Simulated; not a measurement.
# The substitutional impurity Lu_Mg in MgF2 (P4_2/mnm) at charge 0

Wanted: the geometry of Lu_Mg at charge 0 in MgF2 (P4_2/mnm), and the states that it brings. We take a cell of 72 host atoms with 1 Mg taken out and 1 Lu put in.

Program: an electronic-structure code. Level of theory: plane-wave PAW DFT, PBEsol; relaxation and single points of a defect supercell. Results are calculated unless marked as measured.

## 1. Starting point

The cell holds 72 atoms: 23 Mg, 48 F and 1 Lu. Its edges and angles: a = 9.279 Å, b = 9.279 Å, c = 9.191 Å, α = 90.0°, β = 90.0°, γ = 90.0°. It derives from MgF2 (space group P4_2/mnm). Nearest the centre at fractional (0.500, 0.500, 0.667): Lu68 at 0.00 Å, F15 at 1.99 Å, F71 at 1.99 Å, F28 at 2.00 Å, F54 at 2.00 Å, F34 at 2.00 Å, F48 at 2.00 Å, Mg62 at 3.06 Å.

Known beforehand: the electronic dielectric constant, (2.03, 2.03, 2.06), and the static one, (5.73, 5.73, 4.84), from a response run on this crystal (DFPT, PBEsol) at that run's own cell.

The cell's shortest repeat is 9.2 Å.

The total moment is held at 1 μB.

## 2. Relaxation, PBEsol

Each atom starts 0.05 Å or so off its site in a random direction: a symmetric start keeps its symmetry, and would miss off-centre moves and Jahn–Teller distortions. Forces are taken at one point at (¼, ¼, ¼). The electron count is odd, so at least one spin is unpaired; this run locks the moment at 1 μB.

Input file q0_M1.relax/input.yaml:

```yaml
crystal:
  lattice:
    - [9.27873723, 0.0, 0.0]
    - [0.0, 9.27873723, 0.0]
    - [0.0, 0.0, 9.19092355]
  atoms:
    - { symbol: Mg, position: [0.25, 0.25, 0.16666667] }
    - { symbol: Mg, position: [0.0, 0.0, 0.0] }
    - { symbol: F, position: [0.34826869, 0.34826869, 0.0] }
    - { symbol: F, position: [0.40173131, 0.09826869, 0.16666667] }
    - { symbol: F, position: [0.15173131, 0.15173131, 0.0] }
    - { symbol: F, position: [0.09826869, 0.40173131, 0.16666667] }
    - { symbol: Mg, position: [0.25, 0.25, 0.5] }
    - { symbol: Mg, position: [0.0, 0.0, 0.33333333] }
    - { symbol: F, position: [0.34826869, 0.34826869, 0.33333333] }
    - { symbol: F, position: [0.40173131, 0.09826869, 0.5] }
    - { symbol: F, position: [0.15173131, 0.15173131, 0.33333333] }
    - { symbol: F, position: [0.09826869, 0.40173131, 0.5] }
    - { symbol: Mg, position: [0.25, 0.25, 0.83333333] }
    - { symbol: Mg, position: [0.0, 0.0, 0.66666667] }
    - { symbol: F, position: [0.34826869, 0.34826869, 0.66666667] }
    - { symbol: F, position: [0.40173131, 0.09826869, 0.83333333] }
    - { symbol: F, position: [0.15173131, 0.15173131, 0.66666667] }
    - { symbol: F, position: [0.09826869, 0.40173131, 0.83333333] }
    - { symbol: Mg, position: [0.25, 0.75, 0.16666667] }
    - { symbol: Mg, position: [0.0, 0.5, 0.0] }
    - { symbol: F, position: [0.34826869, 0.84826869, 0.0] }
    - { symbol: F, position: [0.40173131, 0.59826869, 0.16666667] }
    - { symbol: F, position: [0.15173131, 0.65173131, 0.0] }
    - { symbol: F, position: [0.09826869, 0.90173131, 0.16666667] }
    - { symbol: Mg, position: [0.25, 0.75, 0.5] }
    - { symbol: Mg, position: [0.0, 0.5, 0.33333333] }
    - { symbol: F, position: [0.34826869, 0.84826869, 0.33333333] }
    - { symbol: F, position: [0.40173131, 0.59826869, 0.5] }
    - { symbol: F, position: [0.15173131, 0.65173131, 0.33333333] }
    - { symbol: F, position: [0.09826869, 0.90173131, 0.5] }
    - { symbol: Mg, position: [0.25, 0.75, 0.83333333] }
    - { symbol: Mg, position: [0.0, 0.5, 0.66666667] }
    - { symbol: F, position: [0.34826869, 0.84826869, 0.66666667] }
    - { symbol: F, position: [0.40173131, 0.59826869, 0.83333333] }
    - { symbol: F, position: [0.15173131, 0.65173131, 0.66666667] }
    - { symbol: F, position: [0.09826869, 0.90173131, 0.83333333] }
    - { symbol: Mg, position: [0.75, 0.25, 0.16666667] }
    - { symbol: Mg, position: [0.5, 0.0, 0.0] }
    - { symbol: F, position: [0.84826869, 0.34826869, 0.0] }
    - { symbol: F, position: [0.90173131, 0.09826869, 0.16666667] }
    - { symbol: F, position: [0.65173131, 0.15173131, 0.0] }
    - { symbol: F, position: [0.59826869, 0.40173131, 0.16666667] }
    - { symbol: Mg, position: [0.75, 0.25, 0.5] }
    - { symbol: Mg, position: [0.5, 0.0, 0.33333333] }
    - { symbol: F, position: [0.84826869, 0.34826869, 0.33333333] }
    - { symbol: F, position: [0.90173131, 0.09826869, 0.5] }
    - { symbol: F, position: [0.65173131, 0.15173131, 0.33333333] }
    - { symbol: F, position: [0.59826869, 0.40173131, 0.5] }
    - { symbol: Mg, position: [0.75, 0.25, 0.83333333] }
    - { symbol: Mg, position: [0.5, 0.0, 0.66666667] }
    - { symbol: F, position: [0.84826869, 0.34826869, 0.66666667] }
    - { symbol: F, position: [0.90173131, 0.09826869, 0.83333333] }
    - { symbol: F, position: [0.65173131, 0.15173131, 0.66666667] }
    - { symbol: F, position: [0.59826869, 0.40173131, 0.83333333] }
    - { symbol: Mg, position: [0.75, 0.75, 0.16666667] }
    - { symbol: Mg, position: [0.5, 0.5, 0.0] }
    - { symbol: F, position: [0.84826869, 0.84826869, 0.0] }
    - { symbol: F, position: [0.90173131, 0.59826869, 0.16666667] }
    - { symbol: F, position: [0.65173131, 0.65173131, 0.0] }
    - { symbol: F, position: [0.59826869, 0.90173131, 0.16666667] }
    - { symbol: Mg, position: [0.75, 0.75, 0.5] }
    - { symbol: Mg, position: [0.5, 0.5, 0.33333333] }
    - { symbol: F, position: [0.84826869, 0.84826869, 0.33333333] }
    - { symbol: F, position: [0.90173131, 0.59826869, 0.5] }
    - { symbol: F, position: [0.65173131, 0.65173131, 0.33333333] }
    - { symbol: F, position: [0.59826869, 0.90173131, 0.5] }
    - { symbol: Mg, position: [0.75, 0.75, 0.83333333] }
    - { symbol: Lu, position: [0.5, 0.5, 0.66666667] }
    - { symbol: F, position: [0.84826869, 0.84826869, 0.66666667] }
    - { symbol: F, position: [0.90173131, 0.59826869, 0.83333333] }
    - { symbol: F, position: [0.65173131, 0.65173131, 0.66666667] }
    - { symbol: F, position: [0.59826869, 0.90173131, 0.83333333] }
  host:
    repeats: [2, 2, 3]
    atoms:
      - { symbol: Mg, position: [0.5, 0.5, 0.5] }
      - { symbol: Mg, position: [0.0, 0.0, 0.0] }
      - { symbol: F, position: [0.69653738, 0.69653738, 0.0] }
      - { symbol: F, position: [0.80346262, 0.19653738, 0.5] }
      - { symbol: F, position: [0.30346262, 0.30346262, 0.0] }
      - { symbol: F, position: [0.19653738, 0.80346262, 0.5] }
basis:
  ecutwfc: 420
  xc_grid: 2
hamiltonian:
  xc: pbesol
  pseudopotentials: { kind: paw, paw: { folder: soft_1 }, xc_functional: pbe }
kpoints:
  mp_grid: { grid: [1, 1, 1], shift: [0.25, 0.25, 0.25] }
magnetization:
  spin_polarized: true
  initial_magnetization: 1
  spin_locking: { lock_magnetization: hard }
scf:
  occupations: { method: fixed }
  max_iter: 100
output:
  forces: true
  charged_corrections:
    epsilon: [2.03, 2.03, 2.06]
    static_epsilon: [5.73, 5.73, 4.84]
    defect_position: [0.5, 0.5, 0.666667]
relax:
  f_tol: 0.02
  max_steps: 80
  random_displacement: { amplitude: 0.05, seed: 2376 }
checkpoint:
  write: "../q0_M1.relax.run"
  compress: false
  write_wavefunctions: true
  write_every: 100000
```

Started as:

```console
$ dft run input.yaml --threads 4 --pin off --max-ram 7536MiB --backend cpu --events-out ev --progress --plain --runs-dir out
```

Numbers of over 12 decimals in the logs are rounded to 6 here.

Log:

```text
[... repeated set-up lines and file paths are left out, and long positions are rounded to six places ...]
Engine: dft, aarch64-unknown-linux-gnu
Pseudopotentials: kind: paw
Pseudopotential: Mg, paw, valence charge 10, recommended cutoff 420 eV (normal), soft_1/Mg.paw
Pseudopotential: F, paw, valence charge 7, recommended cutoff 420 eV (normal), soft_1/F.paw
Pseudopotential: Lu, paw, valence charge 25, recommended cutoff 420 eV (normal), soft_1/Lu.paw
Functional definition: PBEsol
  exchange = pbesol_x
  correlation = pbesol_c
Crystal: 72 atoms, lattice volume = 791.292 Å³
Basis set: ecut = 420 eV, 15483 PW (Γ), exchange–correlation on 128×128×128 points (8 copies of the dense FFT grid, shifted against one another)
Bands: 368, of which v1, the nominal top of the filled ones, is band 296 counted from 1 (295 counted from 0)
Symmetry: 1 space group operations
k-points: 1
Non-local potential: Mg, projectors of the file, l = 0: 3, l = 1: 2, l = 2: 1
Non-local potential: F, projectors of the file, l = 0: 2, l = 1: 2, l = 2: 1
Non-local potential: Lu, projectors of the file, l = 0: 3, l = 1: 2, l = 2: 2, l = 3: 3
PAW form: soft (Blöchl's): semilocal exchange-correlation on the pseudo side does not see the compensation charge
PAW frozen core: Mg, regenerated for the run's functional, and the local potential with it (the file was generated under x = pbe(κ = 0.804, μ = 0.219515), c = pbe(β = 0.066725))
PAW frozen core: F, regenerated for the run's functional, and the local potential with it (the file was generated under x = pbe(κ = 0.804, μ = 0.219515), c = pbe(β = 0.066725))
PAW frozen core: Lu, regenerated for the run's functional, and the local potential with it (the file was generated under x = pbe(κ = 0.804, μ = 0.219515), c = pbe(β = 0.066725))
PAW one-centre angular grid: Mg, 110 points (default); XC on 64 Gauss nodes
PAW one-centre angular grid: F, 110 points (default); XC on 64 Gauss nodes
PAW one-centre angular grid: Lu, 590 points (default); XC on 64 Gauss nodes
Initial density: superposition of atomic densities (chi_scale 0.1, normalization cell, long waves kept (reshape's long-wave potential 0.64 eV rms))
Starting moments: Σ|m| = 1 μB on 72 of 72 sites
Initial wavefunctions: pseudopotential atomic-orbital guess
Functional: x = pbesol(κ = 0.804, μ = 0.123457), c = pbesol(β = 0.046)
SCF iter   1: F=—  HF=-97183.676330 eV  |F-HF|=—  |Δ(HF+E_count)|=         —  Δρ=9.13e-2 (↑8.77e-2 ↓9.13e-2)  dr2=4.67e2  dr2_m=1.79e-1  M=1.000 μB ∫|m|=1.050 μB  β_m=0.30  ethr=3.10e-3  ⟨swp⟩=3.0  Hψ=2304  notcnv=0  defer=140
preconditioner: auto → Resta (q_TF=auto, 2.599 Å⁻¹)  ε∞=3.1  [insulator: Δε(μ)=0.054 eV  Ē_g=18.157 eV  n_scr=250 (ndim 8)  ℏωp=26.4 eV  f_vac=0.005  ε∞_Penn≈3.1]
spin=Collinear: Resta preconditioning applied to the charge; magnetization (m = ρ↑ − ρ↓) channel mixes plain (no charge-response kernel on spin).
SCF iter   2: F=—  HF=-97137.161175 eV  |F-HF|=—  |Δ(HF+E_count)|=    4.65e1  Δρ=3.60e-2 (↑3.41e-2 ↓3.60e-2)  dr2=2.98e1  dr2_m=2.17e-2  M=1.000 μB ∫|m|=1.003 μB  β_m=0.31  ethr=3.10e-3  ⟨swp⟩=3.5  Hψ=1518  notcnv=0  defer=138
SCF iter   3: F=—  HF=-97130.125067 eV  |F-HF|=—  |Δ(HF+E_count)|=    7.04e0  Δρ=2.44e-2 (↑2.31e-2 ↓2.44e-2)  dr2=1.52e1  dr2_m=1.21e-2  M=1.000 μB ∫|m|=1.006 μB  β_m=0.48  ethr=3.10e-3  ⟨swp⟩=4.0  Hψ=1206  notcnv=0  defer=137
SCF iter   4: F=—  HF=-97127.093732 eV  |F-HF|=—  |Δ(HF+E_count)|=    3.03e0  Δρ=8.57e-3 (↑8.33e-3 ↓8.57e-3)  dr2=2.33e0  dr2_m=2.26e-3  M=1.000 μB ∫|m|=1.013 μB  β_m=0.50  ethr=2.57e-3  ⟨swp⟩=3.5  Hψ=1347  notcnv=0  defer=140
SCF iter   5: F=—  HF=-97126.529789 eV  |F-HF|=—  |Δ(HF+E_count)|=   5.64e-1  Δρ=3.16e-3 (↑3.08e-3 ↓3.16e-3)  dr2=3.23e-1  dr2_m=4.48e-4  M=1.000 μB ∫|m|=1.021 μB  β_m=0.57  ethr=3.94e-4  ⟨swp⟩=4.5  Hψ=1405  notcnv=0  defer=140
SCF iter   6: F=—  HF=-97126.488231 eV  |F-HF|=—  |Δ(HF+E_count)|=   4.16e-2  Δρ=1.64e-3 (↑1.63e-3 ↓1.64e-3)  dr2=6.33e-2  dr2_m=5.60e-5  M=1.000 μB ∫|m|=1.026 μB  β_m=0.65  ethr=5.46e-5  ⟨swp⟩=3.0  Hψ=1387  notcnv=0  defer=141
SCF iter   7: F=—  HF=-97126.484533 eV  |F-HF|=—  |Δ(HF+E_count)|=   3.70e-3  Δρ=3.64e-4 (↑3.64e-4 ↓3.51e-4)  dr2=3.80e-3  dr2_m=6.77e-6  M=1.000 μB ∫|m|=1.028 μB  β_m=0.73  ethr=1.07e-5  ⟨swp⟩=2.0  Hψ=1339  notcnv=0  defer=141
SCF iter   8: F=—  HF=-97126.489924 eV  |F-HF|=—  |Δ(HF+E_count)|=   5.39e-3  Δρ=1.52e-4 (↑1.52e-4 ↓1.51e-4)  dr2=6.70e-4  dr2_m=1.12e-6  M=1.000 μB ∫|m|=1.028 μB  β_m=0.87  ethr=6.43e-7  ⟨swp⟩=3.0  Hψ=1150  notcnv=0  defer=141
SCF iter   9: F=—  HF=-97126.490716 eV  |F-HF|=—  |Δ(HF+E_count)|=   7.92e-4  Δρ=1.56e-4 (↑1.56e-4 ↓1.56e-4)  dr2=4.29e-4  dr2_m=1.10e-7  M=1.000 μB ∫|m|=1.028 μB  β_m=0.70  ethr=1.13e-7  ⟨swp⟩=2.5  Hψ=1149  notcnv=0  defer=141
SCF iter  10: F=—  HF=-97126.490607 eV  |F-HF|=—  |Δ(HF+E_count)|=   1.09e-4  Δρ=2.22e-5 (↑2.22e-5 ↓2.16e-5)  dr2=1.41e-5  dr2_m=1.55e-8  M=1.000 μB ∫|m|=1.028 μB  β_m=0.77  ethr=7.25e-8  ⟨swp⟩=2.0  Hψ=1132  notcnv=0  defer=141
SCF iter  11: F=-97126.490619 eV  HF=-97126.490620 eV  |F-HF|=9.21e-7  |Δ(HF+E_count)|=   1.29e-5  Δρ=9.73e-6 (↑9.45e-6 ↓9.73e-6)  dr2=2.23e-6  dr2_m=9.82e-9  M=1.000 μB ∫|m|=1.028 μB  ethr=1.69e-9  ⟨swp⟩=4.0  Hψ=2323  notcnv=0
SCF 1 converged in 11 iterations: F = -97126.490619 eV  dr2 = 2.23e-6
  greatest PAW one-centre occupation: 1.000 electrons in one spin orbital (limit 2), on the Lu atom at site 67 (counted from 0), in its partial waves of l = 1
relax step   1: F+E_penalty+E_count = -97126.49061947 eV  Δ(F+E_penalty+E_count) = +0.000e0 eV  max|allowed force component| = 2.931e0 eV/Å  Δτ_max = 0.0000 Å  (11 SCF iters, dr2 threshold 1.00e-5 eV, accepted)
[... the SCF cycles and remarks between the steps are left out from here to the last step ...]
relax step   2: F+E_penalty+E_count = -97128.18337628 eV  Δ(F+E_penalty+E_count) = -1.693e0 eV  max|allowed force component| = 8.852e-1 eV/Å  Δτ_max = 0.1147 Å  (7 SCF iters, dr2 threshold 1.00e-4 eV, accepted)
relax step   3: F+E_penalty+E_count = -97128.68302115 eV  Δ(F+E_penalty+E_count) = -4.996e-1 eV  max|allowed force component| = 1.593e-1 eV/Å  Δτ_max = 0.0856 Å  (7 SCF iters, dr2 threshold 4.90e-5 eV, accepted)
relax step   4: F+E_penalty+E_count = -97128.69219538 eV  Δ(F+E_penalty+E_count) = -9.174e-3 eV  max|allowed force component| = 4.370e-2 eV/Å  Δτ_max = 0.0167 Å  (7 SCF iters, dr2 threshold 1.59e-6 eV, accepted)
relax step   5: F+E_penalty+E_count = -97128.69241376 eV  Δ(F+E_penalty+E_count) = -2.184e-4 eV  max|allowed force component| = 3.278e-2 eV/Å  Δτ_max = 0.0190 Å  (8 SCF iters, accepted)
SCF iter   1: F=—  HF=-97128.692537 eV  |F-HF|=—  |Δ(HF+E_count)|=         —  Δρ=3.99e-4 (↑3.99e-4 ↓3.65e-4)  dr2=3.53e-3  dr2_m=5.22e-5  M=1.000 μB ∫|m|=1.042 μB  β_m=0.30  ethr=7.76e-6  ⟨swp⟩=5.0  Hψ=1329  notcnv=0  defer=141
SCF iter   2: F=—  HF=-97128.691962 eV  |F-HF|=—  |Δ(HF+E_count)|=   5.75e-4  Δρ=2.39e-4 (↑2.39e-4 ↓2.28e-4)  dr2=1.23e-3  dr2_m=1.31e-5  M=1.000 μB ∫|m|=1.041 μB  β_m=0.49  ethr=5.97e-7  ⟨swp⟩=2.0  Hψ=1199  notcnv=0  defer=141
SCF iter   3: F=—  HF=-97128.691692 eV  |F-HF|=—  |Δ(HF+E_count)|=   2.69e-4  Δρ=6.85e-5 (↑6.72e-5 ↓6.85e-5)  dr2=5.85e-5  dr2_m=7.46e-7  M=1.000 μB ∫|m|=1.041 μB  β_m=0.68  ethr=2.08e-7  ⟨swp⟩=2.0  Hψ=1153  notcnv=0  defer=141
SCF iter   4: F=—  HF=-97128.693629 eV  |F-HF|=—  |Δ(HF+E_count)|=   1.94e-3  Δρ=3.77e-5 (↑3.77e-5 ↓3.20e-5)  dr2=2.29e-5  dr2_m=6.97e-7  M=1.000 μB ∫|m|=1.041 μB  β_m=0.60  ethr=9.90e-9  ⟨swp⟩=3.0  Hψ=1171  notcnv=0  defer=136
SCF iter   5: F=—  HF=-97128.693614 eV  |F-HF|=—  |Δ(HF+E_count)|=   1.49e-5  Δρ=7.03e-6 (↑7.03e-6 ↓6.51e-6)  dr2=9.20e-7  dr2_m=1.12e-8  M=1.000 μB ∫|m|=1.041 μB  β_m=0.60  ethr=3.88e-9  ⟨swp⟩=3.0  Hψ=1358  notcnv=0  defer=137
SCF iter   6: F=—  HF=-97128.693614 eV  |F-HF|=—  |Δ(HF+E_count)|=   6.25e-8  Δρ=2.55e-6 (↑2.51e-6 ↓2.55e-6)  dr2=1.91e-7  dr2_m=1.78e-9  M=1.000 μB ∫|m|=1.041 μB  β_m=0.70  ethr=1.56e-10  ⟨swp⟩=2.5  Hψ=1150  notcnv=0  defer=136
SCF iter   7: F=-97128.693614 eV  HF=-97128.693614 eV  |F-HF|=4.02e-9  |Δ(HF+E_count)|=   4.59e-8  Δρ=1.27e-6 (↑1.18e-6 ↓1.27e-6)  dr2=4.61e-8  dr2_m=2.57e-10  M=1.000 μB ∫|m|=1.041 μB  ethr=1.69e-11  ⟨swp⟩=4.0  Hψ=2161  notcnv=0
SCF 6 converged in 7 iterations: F = -97128.693614 eV  dr2 = 4.61e-8
relax step   6: F+E_penalty+E_count = -97128.69361365 eV  Δ(F+E_penalty+E_count) = -1.200e-3 eV  max|allowed force component| = 3.695e-3 eV/Å  Δτ_max = 0.0066 Å  (7 SCF iters, accepted)
NSCF: frozen V_eff on 1 k-points
the band table was solved once a step of the walk had ended and its energy, with any forces and stress, was formed, with the checks that follow a solve (2983 applications of the Hamiltonian). They found nothing against the state; [...]
SCF converged after 7 iterations
Stability checked in part: among states of this total moment the steps that led to this state did not find it unstable. No probe was made; neither looks for a lower state of another moment (fixed_total_moment; see scf.lower_state_search)
Magnetization: 1.0000 μB (296.0000 up, 295.0000 down)
Absolute magnetization: 1.0384 μB (∫|ρ↑−ρ↓|, with the PAW one-centre terms)
Spin contamination: 0.0007 ħ² per cell (⟨S²⟩ above its minimum at these occupations)
Per-site moments (μB) at R_I (Å): [(0.00170103, 0.819964), (0.00141602, 0.813198), (0.00181495, 0.823817), [... 69 left out ...]
Free energy (F): -97128.693614 eV
Harris-Foulkes:  -97128.693614 eV  (|F-HF|=4.02e-9)
Internal energy: -97128.693614 eV  (E = F + TS)
E sigma→0 (E₀):  -97128.693614 eV
Fermi energy:    9.793216 (↑ 9.793216, ↓ 2.701133) eV
--- Per-component energies (eV) ---
  E_band       = -9516.528451
  E_kinetic    = 11606.440377
  E_local      = -72164.965603  (includes V_loc(G=0)·N_el)
  E_nonlocal   = 9381.293682
  E_hartree    = 25820.230211
  E_xc         = -4491.095336
  E_vxc        = -5786.794168  (∫ρ·V_xc dr)
  E_paw        = -23485.314417  (= ΣΔE_a)
  E_vpaw       = -4192.987837  (= ΣTr[D̂ρ^β])
  E_aug_tail   = 0.029669  (compensation charges beyond the density's cutoff)
  E_ewald      = -43799.895162
  E_core_change = 4.582966  (= ΣΔE_core)
  E_smearing   = -0.000000  (= −TS)
  E_closure    = -0.000000  (closes the sum)
  Σ components = -97128.693614   (vs F -97128.693614, Δ=0.00e0)
--- Forces (eV/Å), atoms counted from 1 ---
  atom   1  Mg    -0.00005538    -0.00043039    -0.00056688
  atom   2  Mg     0.00071040    -0.00042401    -0.00031032
  [... 12 atoms left out ...]
  atom  15  F      0.00075437     0.00127596    -0.00210072
  [... 12 atoms left out ...]
  atom  28  F      0.00093504    -0.00324203     0.00271631
  [... 5 atoms left out ...]
  atom  34  F      0.00272043    -0.00118983    -0.00271404
  atom  35  F     -0.00044503    -0.00077795    -0.00021636
  [... 12 atoms left out ...]
  atom  48  F     -0.00153655    -0.00035506     0.00165068
  [... 5 atoms left out ...]
  atom  54  F      0.00034515     0.00125807    -0.00165769
  [... 1 atom left out ...]
  atom  56  Mg    -0.00076384    -0.00027063    -0.00327092
  [... 5 atoms left out ...]
  atom  62  Mg     0.00022776     0.00058887     0.00312711
  [... 5 atoms left out ...]
  atom  68  Lu    -0.00098934     0.00171796     0.00007396
  [... 2 atoms left out ...]
  atom  71  F     -0.00073899    -0.00027434     0.00184252
  [... 1 atom left out ...]
  max |Σ_I F_I| component: 6.05e-4 eV/Å
--- Band table (eV) ---
  k-point 0 ↑: bands = ["-67.8732", "-67.8731", "-67.8714", "-67.8711", [... 360 left out ...] "18.0808", "18.1204", "18.1296", "18.1583"]
  k-point 0 ↓: bands = ["-67.8707", "-67.8707", "-67.8689", "-67.8687", [... 360 left out ...] "18.1330", "18.1662", "18.1712", "18.1923"]
--- Relaxed structure (6 steps of the walk, 6 accepted, 0 SCFs on fresh bases) ---
  F+E_penalty+E_count = -97128.69361365 eV   max|allowed force component| = 3.695e-3 eV/Å
  atoms:
    - { symbol: Mg, position: [0.250770, 0.249312, 0.166814] }
    - { symbol: Mg, position: [0.000448, -0.001005, 0.001606] }
    [... 12 atoms left out ...]
    - { symbol: F, position: [0.339813, 0.338308, 0.666814] }
    [... 12 atoms left out ...]
    - { symbol: F, position: [0.400179, 0.599423, 0.481159] }
    [... 5 atoms left out ...]
    - { symbol: F, position: [0.400085, 0.599321, 0.852434] }
    - { symbol: F, position: [0.154428, 0.649604, 0.666797] }
    [... 12 atoms left out ...]
    - { symbol: F, position: [0.600837, 0.398721, 0.481197] }
    [... 5 atoms left out ...]
    - { symbol: F, position: [0.600748, 0.398630, 0.852393] }
    [... 1 atom left out ...]
    - { symbol: Mg, position: [0.500466, 0.498992, 0.010796] }
    [... 5 atoms left out ...]
    - { symbol: Mg, position: [0.500475, 0.499009, 0.322796] }
    [... 5 atoms left out ...]
    - { symbol: Lu, position: [0.500429, 0.499011, 0.666795] }
    [... 2 atoms left out ...]
    - { symbol: F, position: [0.661131, 0.659640, 0.666782] }
    [... 1 atom left out ...]
```

The job ended after 3.5 min (4 threads of Arm Neoverse V1, shared host; peak memory 3.3 GiB; 14 min of CPU time).

Step by step:

```
step  energy less that of the first step (eV)  largest force component (eV/Å)
   1                                   0.0000                          2.9314
   2                                  -1.6928                          0.8852
   3                                  -2.1924                          0.1593
   4                                  -2.2016                          0.0437
   5                                  -2.2018                          0.0328
   6                                  -2.2030                          0.0037
```

The atoms that moved most (Å, from the sites as typed, ahead of the random displacement, the mean shift of all atoms taken out):

```
atom      dx      dy      dz  length
 F28  -0.019   0.020  -0.174   0.176
 F34  -0.020   0.019   0.174   0.176
 F48   0.020  -0.019  -0.174   0.176
 F54   0.019  -0.020   0.174   0.176
 F15  -0.083  -0.083   0.000   0.117
 F71   0.083   0.083   0.000   0.117
Mg56   0.000   0.000   0.098   0.098
Mg62   0.000   0.000  -0.098   0.098
```

The largest force component ends at 0.0037 eV/Å, within the tolerance of 0.02 eV/Å. The energy fell by 2.20 eV, counted from the randomly displaced start.

Neighbours of Lu68 at the end:

```
atom  distance (Å)
 F15         2.108
 F71         2.108
 F54         2.155
 F48         2.155
 F34         2.155
 F28         2.155
Mg62         3.162
Mg56         3.162
```

(Part 1 of 2 ends here.)

[Logs are printed without paths, hosts, clocks, repeated set-up lines and the standing remarks that a program may print on its own settings, such as how far it seeks lower states.]

[Hosts, paths, dates, database ids (printed as entryN), source tags and the programs' standing remarks are cut or masked in the printed files.]

[A defect's name tells the site on which it was built; relaxed atoms can leave that site.]

[For some hosts the program warned that the k-mesh of the response run may be too coarse for force constants and the static dielectric constant; such warnings are not shown here.]
